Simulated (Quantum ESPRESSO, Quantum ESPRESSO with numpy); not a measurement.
# CaSe: hole mobility, acoustic against temperature, fitted and tested on a withheld row

The database entry behind the starting cell differs from later determinations by our own check (0.1 to 0.3 % short, probably kX units), so it need not match the best structure at ambient conditions.

System: CaSe, 1 Ca and 1 Se in the cell, space group Fm-3m. Cell as run: a = 4.180, b = 4.180, c = 4.180 Å, angles 60.0, 60.0, 60.0°, 2 atoms. From the study “What limits the mobility in CaSe”.

Method: DFT PBE, scalar-relativistic, plane waves, PseudoDojo norm-conserving pseudopotentials, table sr-pbe-0.4.1-standard (Quantum ESPRESSO 7.5). Settings shared by all rows: cutoff 86 Ry, fixed occupations. The continuum model cannot tell whether a carrier traps itself on a few atoms, as holes do in many halides and oxides. Two models stand side by side: the polaron model dresses the carrier and counts polar modes alone, while the relaxation-time model keeps the bare mass and adds acoustic and impurity scattering, so their mobilities need not agree. Hellwarth's formula also reads low where kT is well under the phonon energy, by about 3kT/2ħω. These are closed-form models on parabolic, isotropic bands, good for trends.

Models at n = N_ionised = 1e16 cm^-3; no intervalley or optical deformation scattering.

Results; the value marked ? is withheld:

```csv
temperature (K),"hole mobility, acoustic (cm²/Vs)"
100,4780
150,2600
200,1690
300,921
400,598
500,428
700,?
```

Q: Fit the rows given and predict the hole mobility, acoustic at temperature = 700 K.

**Law.** Phonon-limited mobilities often follow a power of the temperature over a limited range, a straight line of ln μ against ln T. Only rows from 200 K up are used. In symbols, ln μ = c0 + c1 ln T, with hole mobility, acoustic in cm²/Vs.

**Fit.** Least squares on 4 rows: the means are 5.80205 for ln T and 6.67767 for ln μ; the sums about the means are Sxx = 0.469506 and Sxy = -0.703778. So c1 = Sxy/Sxx = -1.499 and c0 = 6.67767 − c1 × 5.80205 = 15.375.

```csv
temperature (K),ln T,ln μ,computed,fit,computed − fit
200,5.2983,7.4325,1690,1690.6,-0.6
300,5.7038,6.8255,921,920.6,0.4
400,5.9915,6.3936,598,598.1,-0.1
500,6.2146,6.0591,428,428.1,-0.1
```

The exponent is c1 = -1.5, so μ goes as T^-1.5 over this range. This recovers the T^(−3/2) law that the deformation-potential formula has built in.

**Prediction.** At temperature = 700 K, ln T = 6.5511, the fit gives ln μ = 5.5549, so the law predicts 258.5 cm²/Vs. The computed value is 258 cm²/Vs, within one unit of its last digit of the prediction. The row lies beyond the fitted rows, so this is an extrapolation.

Wall times in the study that this comes from, which may hold more runs than are used here (PBE, CaSe, 2 atoms, cutoff 86 Ry), on shared hosts:

| program | run | k-mesh | dense mesh | hardware | runs | wall time |
| --- | --- | --- | --- | --- | --- | --- |
| Quantum ESPRESSO's pw.x | SCF | 6×6×6 | – | 8 MPI ranks of Arm Neoverse N1 | 7 | 6.2 to 13 s each |
| Quantum ESPRESSO's pw.x | SCF | 8×8×8 | – | 8 MPI ranks of Arm Neoverse N1 | 1 | 14 s |
| Quantum ESPRESSO's pw.x | states at fixed density | 20×20×20 | 20×20×20 | 8 MPI ranks of Arm Neoverse N1 | 1 | 72 s |
| Quantum ESPRESSO's pw.x | bands at fixed density | – | – | 8 MPI ranks of Arm Neoverse N1 | 7 | 2.5 to 30 s each |
| Quantum ESPRESSO's ph.x | phonons by linear response | 8×8×8 | – | 8 MPI ranks of Arm Neoverse N1 | 1 | 4.3 min |
| Quantum ESPRESSO's dynmat.x | zone-centre modes, IR and Raman | 8×8×8 | – | 1 thread of Arm Neoverse N1 | 2 | 0.48 to 0.49 s each |

Each time is that of one step. Some steps read the files of earlier runs, which need not all be listed here.

[Launcher and loader lines and one remark on files are left out of these logs.]

[Logs are printed without paths, hosts, clocks, repeated set-up lines and the standing remarks that a program may print on its own settings, such as how far it seeks lower states.]

[Hosts, paths, dates, database ids (printed as entryN), source tags and the programs' standing remarks are cut or masked in the printed files.]
